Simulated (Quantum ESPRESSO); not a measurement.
# BaF2 (Frankdicksonite): phonon frequency against volume, with a fit

By how much does an optical zone-centre mode of BaF2 (Frankdicksonite) shift under hydrostatic pressure?

Main program and level: Quantum ESPRESSO 7.5; DFT LDA, scalar-relativistic, plane waves, JTH PAW pseudopotentials.

### Step 1. The relaxed structure

It takes space group Fm-3m (No. 225, cubic). Conventional cell: a = 6.079 Å, b = 6.079 Å, c = 6.079 Å, α = 90.00°, β = 90.00°, γ = 90.00°. Nearest to Ba lie 8 F at 2.63 Å. Nearest to F lie 4 Ba at 2.63 Å. Farther neighbours and most contacts between anions are not listed.

This is the cell after its relaxation at this level of theory, not the database cell from which that began.

### Step 2. Runs at several volumes

The relaxed cell is scaled uniformly; in this structure symmetry fixes all atoms, so nothing has to be relaxed anew. Each volume gets a ground state and a response at Γ. The mode followed is the highest one without the macroscopic field, of symmetry T2g; longitudinal polar modes lie higher. Cutoff 60 Ry, k mesh 8×8×8.

From the response at V/V₀ = 0.94:

The program printed:

```text
[banners, grids, parts of the stress and lines that vanish by symmetry left out]
Program PHONON v.7.5
     Reading xml data from directory:

[...]
Exchange-correlation= PW
                           (   1   4   0   0   0   0   0)
[...]
kinetic-energy cut-off    =      60.0000  Ry
     charge density cut-off    =     480.0000  Ry
     convergence threshold     =      1.0E-18
[...]
Exchange-correlation= PW
                           (   1   4   0   0   0   0   0)
[...]
q = (   0.0000000   0.0000000   0.0000000 )
     49 Sym.Ops. (with q -> -q+G )
     G cutoff =  769.8116  (  63279 G-vectors)     FFT grid: ( 60, 60, 60)
     G cutoff =  384.9058  (  22227 G-vectors)  smooth grid: ( 40, 40, 40)
     number of k points=    29
[...]
Mode symmetry, O_h (m-3m)  point group:
[...]
Dielectric constant
[...]
End of electric fields calculation
          Dielectric constant in cartesian axis
          (       2.505279741      -0.000000000       0.000000000 )
          (      -0.000000000       2.505279741      -0.000000000 )
          (       0.000000000      -0.000000000       2.505279741 )
          Effective charges (d Force / dE) in cartesian axis without acoustic sum rule applied (asr)
           atom    1  Ba    Mean Z*:        2.64786
      Ex  (        2.64786        0.00000       -0.00000 )
      Ey  (        0.00000        2.64786        0.00000 )
      Ez  (       -0.00000        0.00000        2.64786 )
           atom    2  F     Mean Z*:       -1.31926
      Ex  (       -1.31926        0.00000       -0.00000 )
      Ey  (        0.00000       -1.31926        0.00000 )
      Ez  (       -0.00000        0.00000       -1.31926 )
           atom    3  F     Mean Z*:       -1.31926
      Ex  (       -1.31926        0.00000       -0.00000 )
      Ey  (        0.00000       -1.31926        0.00000 )
      Ez  (       -0.00000       -0.00000       -1.31926 )
          Effective charges Sum: Mean:        0.00933
[...]
Effective charges (d Force / dE) in cartesian axis with asr applied:
           atom    1  Ba    Mean Z*:        2.64475
[...]
atom    2  F     Mean Z*:       -1.32237
[...]
atom    3  F     Mean Z*:       -1.32237
[...]
Representation #   1 modes #   1   2   3
[...]
End of self-consistent calculation
     Convergence has been achieved
     Representation #   2 modes #   4   5   6
[...]
End of self-consistent calculation
     Convergence has been achieved
     Representation #   3 modes #   7   8   9
[...]
End of self-consistent calculation
     Convergence has been achieved
[...]
Dielectric constant in cartesian axis
          (       2.505279741      -0.000000000       0.000000000 )
          (      -0.000000000       2.505279741      -0.000000000 )
          (       0.000000000      -0.000000000       2.505279741 )
          Effective charges (d Force / dE) in cartesian axis without acoustic sum rule applied (asr)
           atom    1  Ba    Mean Z*:        2.64786
      Ex  (        2.64786        0.00000       -0.00000 )
      Ey  (        0.00000        2.64786        0.00000 )
      Ez  (       -0.00000        0.00000        2.64786 )
           atom    2  F     Mean Z*:       -1.31926
      Ex  (       -1.31926        0.00000       -0.00000 )
      Ey  (        0.00000       -1.31926        0.00000 )
      Ez  (       -0.00000        0.00000       -1.31926 )
           atom    3  F     Mean Z*:       -1.31926
      Ex  (       -1.31926        0.00000       -0.00000 )
      Ey  (        0.00000       -1.31926        0.00000 )
      Ez  (       -0.00000       -0.00000       -1.31926 )
          Effective charges Sum: Mean:        0.00933
[...]
Effective charges (d Force / dE) in cartesian axis with asr applied:
           atom    1  Ba    Mean Z*:        2.64475
[...]
atom    2  F     Mean Z*:       -1.32237
[...]
atom    3  F     Mean Z*:       -1.32237
[...]
q = (    0.000000000   0.000000000   0.000000000 )
[...]
freq (    1) =       0.061460 [THz] =       2.050075 [cm-1]
     freq (    2) =       0.061460 [THz] =       2.050075 [cm-1]
     freq (    3) =       0.061460 [THz] =       2.050075 [cm-1]
     freq (    4) =       7.127106 [THz] =     237.734660 [cm-1]
     freq (    5) =       7.127106 [THz] =     237.734660 [cm-1]
     freq (    6) =       7.127106 [THz] =     237.734660 [cm-1]
     freq (    7) =       8.654733 [THz] =     288.690804 [cm-1]
     freq (    8) =       8.654733 [THz] =     288.690804 [cm-1]
     freq (    9) =       8.654733 [THz] =     288.690804 [cm-1]
[...]
Mode symmetry, O_h (m-3m)  point group:
     freq (   1-   3) =          2.1  [cm-1]   --> T_1u G_15  G_4- I
     freq (   4-   6) =        237.7  [cm-1]   --> T_1u G_15  G_4- I
     freq (   7-   9) =        288.7  [cm-1]   --> T_2g G_25' G_5+ R

   JOB DONE.
```

One volume, V/V₀ = 0.97, is held back as a test.

| V/V₀ | volume (Å³/atom) | pressure (GPa) | ω (cm⁻¹) |
| --- | --- | --- | --- |
| 0.94 | 17.596 | 4.60 | 288.69 |
| 0.97 | 18.158 | 1.84 | held back |
| 1 | 18.719 | -0.48 | 259.80 |
| 1.03 | 19.281 | -2.43 | 246.79 |
| 1.06 | 19.843 | -4.06 | 234.56 |

### Step 3. The fit

The mode Grüneisen parameter is γ = −d ln ω / d ln V.

| ln(V/V₀) | ln ω |
| --- | --- |
| -0.0619 | 5.6654 |
| 0.0000 | 5.5599 |
| 0.0296 | 5.5085 |
| 0.0583 | 5.4577 |

A straight line through these points has the slope -1.726, so γ = 1.73; at V/V₀ = 0.97 it predicts ω = exp(5.5591 + 0.0526) = 273.60 cm⁻¹.

A parabola of pressure against ln V through V/V₀ = 0.97, 1 and 1.03 gives the bulk modulus B = −dP/d ln V = 71 GPa at V₀. With ω₀ from the fitted line the pressure coefficient follows as dω/dP = γ ω₀ / B = 1.73 × 259.6 / 71 = 6.32 cm⁻¹/GPa.

### Step 4. The run that was held back

The program printed:

```text
[banners, grids, parts of the stress and lines that vanish by symmetry left out]
[banner, memory and clock lines left out]
Program PHONON v.7.5

[...]
Exchange-correlation= PW
                           (   1   4   0   0   0   0   0)
[...]
kinetic-energy cut-off    =      60.0000  Ry
     charge density cut-off    =     480.0000  Ry
     convergence threshold     =      1.0E-18
[...]
Exchange-correlation= PW
                           (   1   4   0   0   0   0   0)
[...]
q = (   0.0000000   0.0000000   0.0000000 )
     49 Sym.Ops. (with q -> -q+G )
     G cutoff =  786.1046  (  65427 G-vectors)     FFT grid: ( 60, 60, 60)
     G cutoff =  393.0523  (  23049 G-vectors)  smooth grid: ( 40, 40, 40)
     number of k points=    29
[...]
Mode symmetry, O_h (m-3m)  point group:
[...]
Dielectric constant
[...]
End of electric fields calculation
          Dielectric constant in cartesian axis
          (       2.472090346      -0.000000000      -0.000000000 )
          (      -0.000000000       2.472090346       0.000000000 )
          (      -0.000000000       0.000000000       2.472090346 )
          Effective charges (d Force / dE) in cartesian axis without acoustic sum rule applied (asr)
           atom    1  Ba    Mean Z*:        2.62491
      Ex  (        2.62491       -0.00000        0.00000 )
      Ey  (       -0.00000        2.62491       -0.00000 )
      Ez  (        0.00000        0.00000        2.62491 )
           atom    2  F     Mean Z*:       -1.30778
      Ex  (       -1.30778        0.00000        0.00000 )
[...]
(      -0.000000000       0.000000000       2.472090346 )
          Effective charges (d Force / dE) in cartesian axis without acoustic sum rule applied (asr)
           atom    1  Ba    Mean Z*:        2.62491
      Ex  (        2.62491       -0.00000        0.00000 )
      Ey  (       -0.00000        2.62491       -0.00000 )
      Ez  (        0.00000        0.00000        2.62491 )
           atom    2  F     Mean Z*:       -1.30778
      Ex  (       -1.30778        0.00000        0.00000 )
      Ey  (        0.00000       -1.30778        0.00000 )
      Ez  (        0.00000        0.00000       -1.30778 )
           atom    3  F     Mean Z*:       -1.30778
      Ex  (       -1.30778       -0.00000       -0.00000 )
      Ey  (        0.00000       -1.30778        0.00000 )
      Ez  (       -0.00000        0.00000       -1.30778 )
          Effective charges Sum: Mean:        0.00936
[...]
Effective charges (d Force / dE) in cartesian axis with asr applied:
           atom    1  Ba    Mean Z*:        2.62179
[...]
atom    2  F     Mean Z*:       -1.31089
[...]
atom    3  F     Mean Z*:       -1.31089
[...]
q = (    0.000000000   0.000000000   0.000000000 )
[...]
freq (    1) =       0.056813 [THz] =       1.895092 [cm-1]
     freq (    2) =       0.056813 [THz] =       1.895092 [cm-1]
     freq (    3) =       0.056813 [THz] =       1.895092 [cm-1]
     freq (    4) =       6.614123 [THz] =     220.623395 [cm-1]
     freq (    5) =       6.614123 [THz] =     220.623395 [cm-1]
     freq (    6) =       6.614123 [THz] =     220.623395 [cm-1]
     freq (    7) =       8.207511 [THz] =     273.773108 [cm-1]
     freq (    8) =       8.207511 [THz] =     273.773108 [cm-1]
     freq (    9) =       8.207511 [THz] =     273.773108 [cm-1]
[...]
Mode symmetry, O_h (m-3m)  point group:
     freq (   1-   3) =          1.9  [cm-1]   --> T_1u G_15  G_4- I
     freq (   4-   6) =        220.6  [cm-1]   --> T_1u G_15  G_4- I
     freq (   7-   9) =        273.8  [cm-1]   --> T_2g G_25' G_5+ R
```

It gives 273.77 cm⁻¹ against the predicted 273.60 cm⁻¹, a miss of 0.2 cm⁻¹.

### Step 5. What came out

```
mode Grüneisen parameter : 1.726
bulk modulus             : 70.9 GPa
pressure coefficient     : 6.32 cm⁻¹/GPa
```

In words: The highest optical mode of BaF2 (Frankdicksonite) without the LO-TO term stiffens by 6.32 cm⁻¹ a GPa near the relaxed volume, with γ = 1.73. The power law meets all 5 runs within 0.09 %; between neighbouring volumes γ runs from 1.69 to 1.77. Such a coefficient turns a measured shift of this mode into a hydrostatic stress; uniaxial or biaxial stress splits the mode and needs deformation potentials. These are harmonic values at zero temperature for the structure held cubic, which a run at Γ can't show to be stable; the bulk modulus rests on three points.

Wall times in the study that this comes from, which may hold more runs than are used here (LDA, BaF2, 3 atoms, k-mesh 8×8×8, cutoff 60 Ry), all on 4 MPI ranks of Intel Xeon Platinum 8488C (Sapphire Rapids), shared host:

| program | run | runs | wall time |
| --- | --- | --- | --- |
| Quantum ESPRESSO's pw.x | SCF | 5 | 12 to 21 s each |
| Quantum ESPRESSO's ph.x | phonons by linear response | 5 | 2.8 to 3.6 min each |

Each time is that of one step. Some steps read the files of earlier runs, which need not all be listed here.

[Host names and launcher messages were left out of these logs when they were recorded.]

[Logs are printed without paths, hosts, clocks, repeated set-up lines and the standing remarks that a program may print on its own settings, such as how far it seeks lower states.]

[Hosts, paths, dates, database ids (printed as entryN), source tags and the programs' standing remarks are cut or masked in the printed files.]
